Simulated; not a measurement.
# LaMnO3: parallel and opposed starts

A self-consistent run ends on one state, which hangs on the start. Several orders of LaMnO3 are therefore started and their energies compared.

Program: an electronic-structure code. Level of theory: PBEsol with U = 4 eV on Mn d; plane-wave spin-polarised DFT, collinear, default PAW files, self-consistent single point. Results are calculated unless marked as measured.

## (1) The structure

It takes space group R-3c (No. 167, trigonal). Conventional cell: a = 5.501 Å, b = 5.501 Å, c = 13.276 Å, α = 90.00°, β = 90.00°, γ = 120.00°. La has 12 O at 2.44 to 3.06 Å nearest. Nearest to Mn lie 6 O at 1.96 Å. Nearest to O lie 2 Mn at 1.96 Å and 4 La at 2.44 to 3.06 Å. Farther neighbours and most contacts between anions are not listed.

As a file:

```cif
data_structure
_symmetry_space_group_name_H-M 'P 1'
_symmetry_Int_Tables_number 1
_cell_length_a 5.4470
_cell_length_b 5.4470
_cell_length_c 5.4470
_cell_angle_alpha 60.655
_cell_angle_beta 60.655
_cell_angle_gamma 60.655
_cell_volume 115.97
loop_
_atom_site_label
_atom_site_type_symbol
_atom_site_fract_x
_atom_site_fract_y
_atom_site_fract_z
_atom_site_occupancy
La1 La 0.75000 0.75000 0.75000 1
La2 La 0.25000 0.25000 0.25000 1
Mn3 Mn 0.00000 0.00000 0.00000 1
Mn4 Mn 0.50000 0.50000 0.50000 1
O5 O 0.80670 0.69330 0.25000 1
O6 O 0.25000 0.80670 0.69330 1
O7 O 0.69330 0.25000 0.80670 1
O8 O 0.19330 0.30670 0.75000 1
O9 O 0.75000 0.19330 0.30670 1
O10 O 0.30670 0.75000 0.19330 1
```

## (2) Start 1: ferro ++

A self-consistent run from these starting moments shows which magnetic state they lead to.

All moments start parallel, the simplest order.

File input.yaml:

```yaml
crystal:
  lattice:
    - [2.7504, 1.5879441804, 4.4253333333]
    - [-2.7504, 1.5879441804, 4.4253333333]
    - [0.0, -3.1758883608, 4.4253333333]
  atoms:
    - { symbol: La, position: [0.75, 0.75, 0.75] }
    - { symbol: La, position: [0.25, 0.25, 0.25] }
    - { symbol: Mn, position: [0.0, 0.0, 0.0], spin: 4.5 }
    - { symbol: Mn, position: [0.5, 0.5, 0.5], spin: 4.5 }
    - { symbol: O, position: [0.8067, 0.6933, 0.25] }
    - { symbol: O, position: [0.25, 0.8067, 0.6933] }
    - { symbol: O, position: [0.6933, 0.25, 0.8067] }
    - { symbol: O, position: [0.1933, 0.3067, 0.75] }
    - { symbol: O, position: [0.75, 0.1933, 0.3067] }
    - { symbol: O, position: [0.3067, 0.75, 0.1933] }
magnetization:
  spin_polarized: true
kpoints:
  mp_grid: { grid: [8, 8, 8] }
hamiltonian:
  xc: pbesol
  hubbard:
    sites: [{ species: Mn, l: d, u_eff: 4.0 }]
    projectors: ortho-atomic
scf:
  occupations: { method: fermi_dirac, width: 0.05 }
checkpoint:
  write: ground.run
  compress: false
  write_wavefunctions: false
  write_every: 100000
```

The run is started by

```console
$ dft run input.yaml --threads 4 --pin off --max-ram 15360MiB --backend cpu --events-out ev --progress --plain --runs-dir out
```

Numbers of over 12 decimals in the logs are rounded to 6 here.

What it wrote:

```text
Engine: dft, aarch64-unknown-linux-gnu
Pseudopotentials: kind: paw
Pseudopotential: La, paw, valence charge 11, recommended cutoff 420 eV (normal), La.paw
Pseudopotential: Mn, paw, valence charge 15, recommended cutoff 420 eV (normal), Mn.paw
Pseudopotential: O, paw, valence charge 6, recommended cutoff 420 eV (normal), O.paw
Functional definition: PBEsol
  exchange = pbesol_x
  correlation = pbesol_c
Crystal: 10 atoms, lattice volume = 115.965 Å³
Basis set: ecut = 420 eV, 2253 PW (Γ)
Bands: 59, of which v1, the nominal top of the filled ones, is band 44 counted from 1 (43 counted from 0)
Symmetry: 12 space group operations
Space group: R-3c (ITA 167), of the structure as read, at distance tolerance 4.9e-5 Å
Magnetic group: BNS 167.103 (UNI 1333), of the structure as read, at distance tolerance 4.9e-5 Å
k-points: 65 of 512
Non-local potential: La, projectors of the file, l = 0: 3, l = 1: 2, l = 2: 2, l = 3: 3
Non-local potential: Mn, projectors of the file, l = 0: 3, l = 1: 2, l = 2: 3, l = 3: 1
Non-local potential: O, projectors of the file, l = 0: 2, l = 1: 2, l = 2: 1
PAW form: soft (Blöchl's): semilocal exchange-correlation on the pseudo side does not see the compensation charge
PAW frozen core: La, regenerated for the run's functional, and the local potential with it (the file was generated under x = pbe(κ = 0.804, μ = 0.219515), c = pbe(β = 0.066725))
PAW frozen core: Mn, regenerated for the run's functional, and the local potential with it (the file was generated under x = pbe(κ = 0.804, μ = 0.219515), c = pbe(β = 0.066725))
PAW frozen core: O, regenerated for the run's functional, and the local potential with it (the file was generated under x = pbe(κ = 0.804, μ = 0.219515), c = pbe(β = 0.066725))
PAW one-centre angular grid: La, 590 points (default); XC on 64 Gauss nodes
PAW one-centre angular grid: Mn, 590 points (default); XC on 64 Gauss nodes
PAW one-centre angular grid: O, 110 points (default); XC on 64 Gauss nodes
Initial density: superposition of atomic densities (chi_scale 0.1, normalization cell, long waves kept (reshape's long-wave potential 0.00 eV rms))
Starting moments: Σ|m| = 9 μB on 2 of 10 sites
Initial wavefunctions: pseudopotential atomic-orbital guess
Functional: x = pbesol(κ = 0.804, μ = 0.123457), c = pbesol(β = 0.046)
SCF iter   1: F=—  HF=-23433.684465 eV  |F-HF|=—  |Δ(HF+E_count)|=         —  Δρ=6.13e-2 (↑6.13e-2 ↓4.55e-2)  dr2=9.76e0  dr2_m=2.92e-1  M=8.000 μB ∫|m|=8.763 μB  β_m=0.30  ethr=3.10e-3  ⟨swp⟩=4.5  Hψ=24156  notcnv=0
preconditioner: auto → Kerker (q_TF=auto, 2.606 Å⁻¹)  [metal: Δε(μ)=0.050 eV  Ē_g=10.562 eV  σ=0.050 eV  W_gap=0.25  n_scr=26 (ndim 8)  ℏωp=28.4 eV  f_vac=0.000  D(μ)=0.72/eV (n_scr^D=0)]
spin=Collinear: Kerker preconditioning applied to the charge; magnetization (m = ρ↑ − ρ↓) channel mixes plain (no charge-response kernel on spin).
SCF iter   2: F=—  HF=-23432.259742 eV  |F-HF|=—  |Δ(HF+E_count)|=    1.42e0  Δρ=2.33e-2 (↑2.33e-2 ↓1.78e-2)  dr2=1.19e0  dr2_m=1.12e-1  M=8.000 μB ∫|m|=8.741 μB  β_m=0.30  ethr=3.10e-3  ⟨swp⟩=3.1  Hψ=18288  notcnv=0  defer=481
SCF iter   3: F=—  HF=-23432.357772 eV  |F-HF|=—  |Δ(HF+E_count)|=   9.80e-2  Δρ=1.32e-2 (↑1.32e-2 ↓1.14e-2)  dr2=3.61e-1  dr2_m=5.59e-2  M=8.000 μB ∫|m|=8.696 μB  β_m=0.30  ethr=1.35e-3  ⟨swp⟩=3.1  Hψ=12968  notcnv=0  defer=505
SCF iter   4: F=—  HF=-23432.487164 eV  |F-HF|=—  |Δ(HF+E_count)|=   1.29e-1  Δρ=6.18e-3 (↑5.67e-3 ↓6.18e-3)  dr2=2.38e-2  dr2_m=2.90e-2  M=8.000 μB ∫|m|=8.663 μB  β_m=0.30  ethr=4.10e-4  ⟨swp⟩=4.5  Hψ=17818  notcnv=0  defer=516
SCF iter   5: F=—  HF=-23432.536202 eV  |F-HF|=—  |Δ(HF+E_count)|=   4.90e-2  Δρ=4.39e-3 (↑4.17e-3 ↓4.39e-3)  dr2=9.70e-3  dr2_m=1.57e-2  M=8.000 μB ∫|m|=8.647 μB  β_m=0.30  ethr=2.71e-5  ⟨swp⟩=2.2  Hψ=10347  notcnv=0  defer=531
SCF iter   6: F=—  HF=-23432.565615 eV  |F-HF|=—  |Δ(HF+E_count)|=   2.94e-2  Δρ=3.15e-3 (↑3.03e-3 ↓3.15e-3)  dr2=5.52e-3  dr2_m=8.40e-3  M=8.000 μB ∫|m|=8.637 μB  β_m=0.30  ethr=1.10e-5  ⟨swp⟩=2.6  Hψ=15449  notcnv=0  defer=535
SCF iter   7: F=—  HF=-23432.579165 eV  |F-HF|=—  |Δ(HF+E_count)|=   1.35e-2  Δρ=2.20e-3 (↑2.20e-3 ↓2.20e-3)  dr2=1.93e-4  dr2_m=5.05e-3  M=8.000 μB ∫|m|=8.623 μB  β_m=0.30  ethr=6.27e-6  ⟨swp⟩=2.1  Hψ=11499  notcnv=0  defer=542
SCF iter   8: F=—  HF=-23432.587180 eV  |F-HF|=—  |Δ(HF+E_count)|=   8.02e-3  Δρ=1.78e-3 (↑1.56e-3 ↓1.78e-3)  dr2=1.99e-4  dr2_m=2.91e-3  M=8.000 μB ∫|m|=8.614 μB  β_m=0.30  ethr=2.19e-7  ⟨swp⟩=2.9  Hψ=14949  notcnv=0  defer=542
SCF iter   9: F=—  HF=-23432.591416 eV  |F-HF|=—  |Δ(HF+E_count)|=   4.24e-3  Δρ=1.38e-3 (↑1.26e-3 ↓1.38e-3)  dr2=3.78e-5  dr2_m=1.85e-3  M=8.000 μB ∫|m|=8.605 μB  β_m=0.30  ethr=2.19e-7  ⟨swp⟩=2.1  Hψ=11646  notcnv=0  defer=542
Mixer restart at iter 9: flushing history
spin-set hold released at iteration 9 (site moments contracting): the magnetisation degrees of freedom join the quasi-Newton model from the next iteration; the mixer history was flushed
SCF iter  10: F=—  HF=-23432.593825 eV  |F-HF|=—  |Δ(HF+E_count)|=   2.41e-3  Δρ=1.08e-3 (↑1.08e-3 ↓1.06e-3)  dr2=4.51e-6  dr2_m=1.22e-3  M=8.000 μB ∫|m|=8.599 μB  β_m=0.64  ethr=4.29e-8  ⟨swp⟩=2.5  Hψ=13548  notcnv=0  defer=542
SCF iter  11: F=—  HF=-23432.597117 eV  |F-HF|=—  |Δ(HF+E_count)|=   3.29e-3  Δρ=4.01e-4 (↑1.26e-4 ↓4.01e-4)  dr2=1.42e-4  dr2_m=4.61e-5  M=8.000 μB ∫|m|=8.575 μB  β_m=0.62  ethr=5.12e-9  ⟨swp⟩=4.0  Hψ=18866  notcnv=0  defer=541
SCF iter  12: F=—  HF=-23432.597099 eV  |F-HF|=—  |Δ(HF+E_count)|=   1.75e-5  Δρ=1.89e-4 (↑1.89e-4 ↓1.12e-4)  dr2=7.74e-6  dr2_m=2.35e-5  M=8.000 μB ∫|m|=8.572 μB  β_m=0.77  ethr=5.12e-9  ⟨swp⟩=3.0  Hψ=15507  notcnv=0  defer=541
SCF iter  13: F=—  HF=-23432.597108 eV  |F-HF|=—  |Δ(HF+E_count)|=   8.83e-6  Δρ=5.52e-5 (↑3.72e-5 ↓5.52e-5)  dr2=9.45e-7  dr2_m=2.02e-6  M=8.000 μB ∫|m|=8.570 μB  β_m=0.80  ethr=5.12e-9  ⟨swp⟩=2.6  Hψ=12947  notcnv=0  defer=541
SCF iter  14: F=—  HF=-23432.597109 eV  |F-HF|=—  |Δ(HF+E_count)|=   6.21e-7  Δρ=1.11e-5 (↑1.11e-5 ↓6.54e-6)  dr2=2.01e-7  dr2_m=5.17e-8  M=8.000 μB ∫|m|=8.569 μB  β_m=0.77  ethr=1.07e-9  ⟨swp⟩=2.0  Hψ=12778  notcnv=0  defer=541
SCF iter  15: F=-23432.597109 eV  HF=-23432.597109 eV  |F-HF|=7.46e-9  |Δ(HF+E_count)|=   2.74e-8  Δρ=2.47e-6 (↑2.47e-6 ↓2.12e-6)  dr2=1.79e-8  dr2_m=3.39e-9  M=8.000 μB ∫|m|=8.569 μB  ethr=1.14e-10  ⟨swp⟩=10.9  Hψ=31310  notcnv=0
SCF 1 converged in 15 iterations: F = -23432.597109 eV  dr2 = 1.79e-8
  greatest PAW one-centre occupation: 1.002 electrons in one spin orbital (limit 2), on the Mn atom at site 3 (counted from 0), in its partial waves of l = 1
SCF converged after 15 iterations
Magnetization: 8.0000 μB (48.0000 up, 40.0000 down)
Absolute magnetization: 8.6007 μB (∫|ρ↑−ρ↓|, with the PAW one-centre terms)
Spin contamination: 0.2199 ħ² per cell (⟨S²⟩ above its minimum at these occupations)
Per-site moments (μB) at R_I (Å): [(0.014881, 1.005883), (0.014881, 1.005883), (3.443465, 0.808628), (3.443465, 0.808628), (-0.013768, 0.808628), (-0.013768, 0.808628), (-0.013768, 0.808628), (-0.013768, 0.808628), (-0.013768, 0.808628), (-0.013768, 0.808628)]
Free energy (F): -23432.597109 eV
Harris-Foulkes:  -23432.597109 eV  (|F-HF|=7.46e-9)
Internal energy: -23432.589506 eV  (E = F + TS)
E sigma→0 (E₀):  -23432.593307 eV
Entropy (-TS):   -0.007603 eV (-0.760 meV/atom)
Fermi energy:    14.188558 eV
--- Per-component energies (eV) ---
  E_band       = -394.801623
  E_kinetic    = 2037.506922
  E_local      = -6808.527426  (includes V_loc(G=0)·N_el)
  E_nonlocal   = 980.717673
  E_hartree    = 2748.744877
  E_xc         = -942.361539
  E_vxc        = -1149.483779  (∫ρ·V_xc dr)
  E_hubbard    = 3.606828  (on-site DFT+U / exact-exchange correction)
  E_vhub       = -13.622920  (the Hubbard potential's part of the band-sum identity)
  E_paw        = -14114.245057  (= ΣΔE_a)
  E_vpaw       = -938.889841  (= ΣTr[D̂ρ^β])
  E_aug_tail   = 0.014395  (compensation charges beyond the density's cutoff)
  E_ewald      = -7338.936227
  E_core_change = 0.890047  (= ΣΔE_core)
  E_smearing   = -0.007603  (= −TS)
  E_closure    = -0.000000  (closes the sum)
  Σ components = -23432.597109   (vs F -23432.597109, Δ=0.00e0)
Occupation matrices written to <dir>
```

The job ended after 30 s (4 threads of Arm Neoverse V1, shared host; peak memory 1.1 GiB).

The column dr2 measures how far the density is from self-consistency, as an energy; F and HF (Harris–Foulkes) agree once it is small.

Site moment by atom:

```csv
atom,site moment (μB)
La1,0.01
La2,0.01
Mn3,3.44
Mn4,3.44
O5,-0.01
O6,-0.01
O7,-0.01
O8,-0.01
O9,-0.01
O10,-0.01
```

The run ends ferromagnetic, with moments up to 3.44 μB.

## (3) Start 2: antiferro +−

Now an order with opposed moments, at the same cutoff and smearing.

To compare like with like, the orbital state of the lowest run so far is carried over.

Changes to input.yaml since step 2:

```diff
@@ -9,3 +9,3 @@
     - { symbol: Mn, position: [0.0, 0.0, 0.0], spin: 4.5 }
-    - { symbol: Mn, position: [0.5, 0.5, 0.5], spin: 4.5 }
+    - { symbol: Mn, position: [0.5, 0.5, 0.5], spin: -4.5 }
     - { symbol: O, position: [0.8067, 0.6933, 0.25] }
@@ -23,3 +23,34 @@
   hubbard:
-    sites: [{ species: Mn, l: d, u_eff: 4.0 }]
+    occupation_matrices:
+      a2_more:
+        matrix:
+          - [0.9934, 0.0, 0.0, 0.0, 0.0]
+          - [0.0, 0.8592, 0.0, 0.0607, -0.0786]
+          - [0.0, 0.0, 0.8592, -0.0786, -0.0607]
+          - [0.0, 0.0607, -0.0786, 0.9212, 0.0]
+          - [0.0, -0.0786, -0.0607, 0.0, 0.9212]
+      a2_less:
+        matrix:
+          - [0.0777, 0.0, 0.0, 0.0, 0.0]
+          - [0.0, 0.1648, 0.0, -0.031, 0.0561]
+          - [0.0, 0.0, 0.1648, 0.0561, 0.031]
+          - [0.0, -0.031, 0.0561, 0.1238, 0.0]
+          - [0.0, 0.0561, 0.031, 0.0, 0.1238]
+      a3_more:
+        matrix:
+          - [0.9934, 0.0, 0.0, 0.0, 0.0]
+          - [0.0, 0.8592, 0.0, -0.0607, -0.0786]
+          - [0.0, 0.0, 0.8592, -0.0786, 0.0607]
+          - [0.0, -0.0607, -0.0786, 0.9212, 0.0]
+          - [0.0, -0.0786, 0.0607, 0.0, 0.9212]
+      a3_less:
+        matrix:
+          - [0.0777, 0.0, 0.0, 0.0, 0.0]
+          - [0.0, 0.1648, 0.0, 0.031, 0.0561]
+          - [0.0, 0.0, 0.1648, 0.0561, -0.031]
+          - [0.0, 0.031, 0.0561, 0.1238, 0.0]
+          - [0.0, 0.0561, -0.031, 0.0, 0.1238]
+    sites:
+      - { site: 2, l: d, u_eff: 4.0, starting_ns: [{ spin: up, occupation_matrix: a2_more }, { spin: down, occupation_matrix: a2_less }] }
+      - { site: 3, l: d, u_eff: 4.0, starting_ns: [{ spin: up, occupation_matrix: a3_less }, { spin: down, occupation_matrix: a3_more }] }
     projectors: ortho-atomic
@@ -27,2 +58,3 @@
   occupations: { method: fermi_dirac, width: 0.05 }
+  lower_state_search: "off"
 checkpoint:
```

What it wrote:

```text
[...]
Crystal: 10 atoms, lattice volume = 115.965 Å³
Basis set: ecut = 420 eV, 2253 PW (Γ)
Bands: 59, of which v1, the nominal top of the filled ones, is band 44 counted from 1 (43 counted from 0)
Symmetry: 6 space group operations
[...]
k-points: 90 of 512
[...]
Starting moments: Σ|m| = 9 μB on 2 of 10 sites
Starting magnetic order: altermagnet, g-wave, bulk spin-momentum locking; spin-degenerate planes through Γ normal to [0 1 -1], [1 -1 0], [1 0 -1] of the run's lattice
[...]
SCF iter   1: F=—  HF=-23432.519604 eV  |F-HF|=—  |Δ(HF+E_count)|=         —  Δρ=6.09e-2 (↑6.09e-2 ↓6.09e-2)  dr2=1.29e1  dr2_m=3.77e-1  M=0.000 μB ∫|m|=7.787 μB  β_m=0.30  ethr=3.10e-3  ⟨swp⟩=4.0  Hψ=33754  notcnv=0
[...]
SCF iter  15: F=-23431.512496 eV  HF=-23431.512496 eV  |F-HF|=1.31e-8  |Δ(HF+E_count)|=   1.91e-8  Δρ=2.25e-6 (↑2.25e-6 ↓2.16e-6)  dr2=1.84e-8  dr2_m=4.18e-10  M=0.000 μB ∫|m|=7.760 μB  ethr=1.14e-10  ⟨swp⟩=3.0  Hψ=24533  notcnv=0
SCF 1 converged in 15 iterations: F = -23431.512496 eV  dr2 = 1.84e-8
[...]
SCF converged after 15 iterations
Magnetization: 0.0000 μB (44.0000 up, 44.0000 down)
Absolute magnetization: 7.7677 μB (∫|ρ↑−ρ↓|, with the PAW one-centre terms)
[...]
Per-site moments (μB) at R_I (Å): [(2.8224584853329293e-8, 1.005883), (2.8224584863742743e-8, 1.005883), (3.267381, 0.808628), (-3.267368, 0.808628), (2.3154979281669153e-7, 0.808628), (2.3154979279658646e-7, 0.808628), (2.3154979283535895e-7, 0.808628), (2.315497927731304e-7, 0.808628), (2.315497928423635e-7, 0.808628), (2.3154979272317713e-7, 0.808628)]
Free energy (F): -23431.512496 eV
[...]
Internal energy: -23431.465983 eV  (E = F + TS)
E sigma→0 (E₀):  -23431.489240 eV
Entropy (-TS):   -0.046514 eV (-4.651 meV/atom)
Fermi energy:    14.123693 eV
[...]
--- Specified on-site occupations, and those of the state reported ---
  electrons in the specified blocks: 10.4182 specified, 10.4751 found
  site 3 (l=d) ↑: largest change of an orbital's occupation 0.0502; electrons 0.6549 specified, 0.7742 found; spectral distance 0.0676
  site 2 (l=d) ↓: largest change of an orbital's occupation 0.0502; electrons 0.6549 specified, 0.7742 found; spectral distance 0.0676
[...]
Occupation matrices written to <dir>
```

It took 34 s on 4 threads; peak memory 1.4 GiB.

Site moment by atom:

```csv
atom,site moment (μB)
La1,0.00
La2,0.00
Mn3,3.27
Mn4,-3.27
O5,0.00
O6,0.00
O7,0.00
O8,0.00
O9,0.00
O10,0.00
```

The program warns that the typed orbital occupations were not kept in this run.

The run ends antiferromagnetic, with moments up to 3.27 μB, 108 meV an atom above the first run in free energy.

## (4) Run 3 (antiferro q=(0,0,1/2) +−+−)

Wavevectors q are in fractions of the reciprocal vectors of the first cell as typed.

To compare like with like, the orbital state of the lowest run so far is carried over.

The cell is doubled to 20 atoms to hold this order.

File input.yaml:

```yaml
crystal:
  lattice:
    - [2.7504, 1.5879441804, 4.4253333333]
    - [-2.7504, 1.5879441804, 4.4253333333]
    - [0.0, -6.3517767216, 8.8506666666]
  atoms:
    - { symbol: La, position: [0.75, 0.75, 0.375] }
    - { symbol: La, position: [0.75, 0.75, 0.875] }
    - { symbol: La, position: [0.25, 0.25, 0.125] }
    - { symbol: La, position: [0.25, 0.25, 0.625] }
    - { symbol: Mn, position: [0.0, 0.0, 0.0], spin: 4.5 }
    - { symbol: Mn, position: [0.0, 0.0, 0.5], spin: -4.5 }
    - { symbol: Mn, position: [0.5, 0.5, 0.25], spin: 4.5 }
    - { symbol: Mn, position: [0.5, 0.5, 0.75], spin: -4.5 }
    - { symbol: O, position: [0.8067, 0.6933, 0.125] }
    - { symbol: O, position: [0.8067, 0.6933, 0.625] }
    - { symbol: O, position: [0.25, 0.8067, 0.34665] }
    - { symbol: O, position: [0.25, 0.8067, 0.84665] }
    - { symbol: O, position: [0.6933, 0.25, 0.40335] }
    - { symbol: O, position: [0.6933, 0.25, 0.90335] }
    - { symbol: O, position: [0.1933, 0.3067, 0.375] }
    - { symbol: O, position: [0.1933, 0.3067, 0.875] }
    - { symbol: O, position: [0.75, 0.1933, 0.15335] }
    - { symbol: O, position: [0.75, 0.1933, 0.65335] }
    - { symbol: O, position: [0.3067, 0.75, 0.09665] }
    - { symbol: O, position: [0.3067, 0.75, 0.59665] }
magnetization:
  spin_polarized: true
kpoints:
  mp_grid: { grid: [8, 8, 4] }
hamiltonian:
  xc: pbesol
  hubbard:
    occupation_matrices:
      a2_more:
        matrix:
          - [0.9934, 0.0, 0.0, 0.0, 0.0]
          - [0.0, 0.8592, 0.0, 0.0607, -0.0786]
          - [0.0, 0.0, 0.8592, -0.0786, -0.0607]
          - [0.0, 0.0607, -0.0786, 0.9212, 0.0]
          - [0.0, -0.0786, -0.0607, 0.0, 0.9212]
      a2_less:
        matrix:
          - [0.0777, 0.0, 0.0, 0.0, 0.0]
          - [0.0, 0.1648, 0.0, -0.031, 0.0561]
          - [0.0, 0.0, 0.1648, 0.0561, 0.031]
          - [0.0, -0.031, 0.0561, 0.1238, 0.0]
          - [0.0, 0.0561, 0.031, 0.0, 0.1238]
      a3_more:
        matrix:
          - [0.9934, 0.0, 0.0, 0.0, 0.0]
          - [0.0, 0.8592, 0.0, -0.0607, -0.0786]
          - [0.0, 0.0, 0.8592, -0.0786, 0.0607]
          - [0.0, -0.0607, -0.0786, 0.9212, 0.0]
          - [0.0, -0.0786, 0.0607, 0.0, 0.9212]
      a3_less:
        matrix:
          - [0.0777, 0.0, 0.0, 0.0, 0.0]
          - [0.0, 0.1648, 0.0, 0.031, 0.0561]
          - [0.0, 0.0, 0.1648, 0.0561, -0.031]
          - [0.0, 0.031, 0.0561, 0.1238, 0.0]
          - [0.0, 0.0561, -0.031, 0.0, 0.1238]
    sites:
      - { site: 4, l: d, u_eff: 4.0, starting_ns: [{ spin: up, occupation_matrix: a2_more }, { spin: down, occupation_matrix: a2_less }] }
      - { site: 5, l: d, u_eff: 4.0, starting_ns: [{ spin: up, occupation_matrix: a2_less }, { spin: down, occupation_matrix: a2_more }] }
      - { site: 6, l: d, u_eff: 4.0, starting_ns: [{ spin: up, occupation_matrix: a3_more }, { spin: down, occupation_matrix: a3_less }] }
      - { site: 7, l: d, u_eff: 4.0, starting_ns: [{ spin: up, occupation_matrix: a3_less }, { spin: down, occupation_matrix: a3_more }] }
    projectors: ortho-atomic
scf:
  occupations: { method: fermi_dirac, width: 0.05 }
  lower_state_search: "off"
checkpoint:
  write: ground.run
  compress: false
  write_wavefunctions: false
  write_every: 100000
```

What it wrote:

```text
[...]
Crystal: 20 atoms, lattice volume = 231.931 Å³
Basis set: ecut = 420 eV, 4529 PW (Γ)
Bands: 117, of which v1, the nominal top of the filled ones, is band 88 counted from 1 (87 counted from 0)
Symmetry: 2 space group operations
[...]
k-points: 78 of 256 (time reversal used)
[...]
Starting moments: Σ|m| = 18 μB on 4 of 20 sites
[...]
Free energy (F): -46864.627189 eV
[...]
Internal energy: -46864.620841 eV  (E = F + TS)
E sigma→0 (E₀):  -46864.624015 eV
Entropy (-TS):   -0.006347 eV (-0.317 meV/atom)
Fermi energy:    13.989579 eV
[...]
--- Specified on-site occupations, and those of the state reported ---
  electrons in the specified blocks: 20.8364 specified, 20.8739 found
[...]
Occupation matrices written to <dir>
[key lines of the parts left out:]
SCF converged after 14 iterations
Magnetization: 0.0000 μB (88.0000 up, 88.0000 down)
```

Elapsed: 4.5 min, on 4 threads; peak memory 3.8 GiB.

Site moment by atom:

```csv
atom,site moment (μB)
La1,0.00
La2,0.00
La3,0.01
La4,-0.01
Mn5,3.39
Mn6,-3.39
Mn7,3.39
Mn8,-3.39
O9,-0.05
O10,0.05
O11,0.01
O12,-0.01
O13,-0.01
O14,0.01
O15,0.00
O16,0.00
O17,-0.05
O18,0.05
O19,-0.05
O20,0.05
```

The run ends antiferromagnetic, with moments up to 3.39 μB, 28.4 meV an atom above the first run in free energy.

[end of part 1 of 2]

[Logs and program files are shortened in this print: banners, set-up blocks, solver, clock and traceback lines can be left out without a mark of their own.]

[Logs are printed without paths, hosts, clocks, repeated set-up lines and the standing remarks that a program may print on its own settings, such as how far it seeks lower states.]

[Hosts, paths, dates, database ids (printed as entryN), source tags and the programs' standing remarks are cut or masked in the printed files.]

[Where a cell is said to come from a database of computed structures, the database is the Materials Project.]
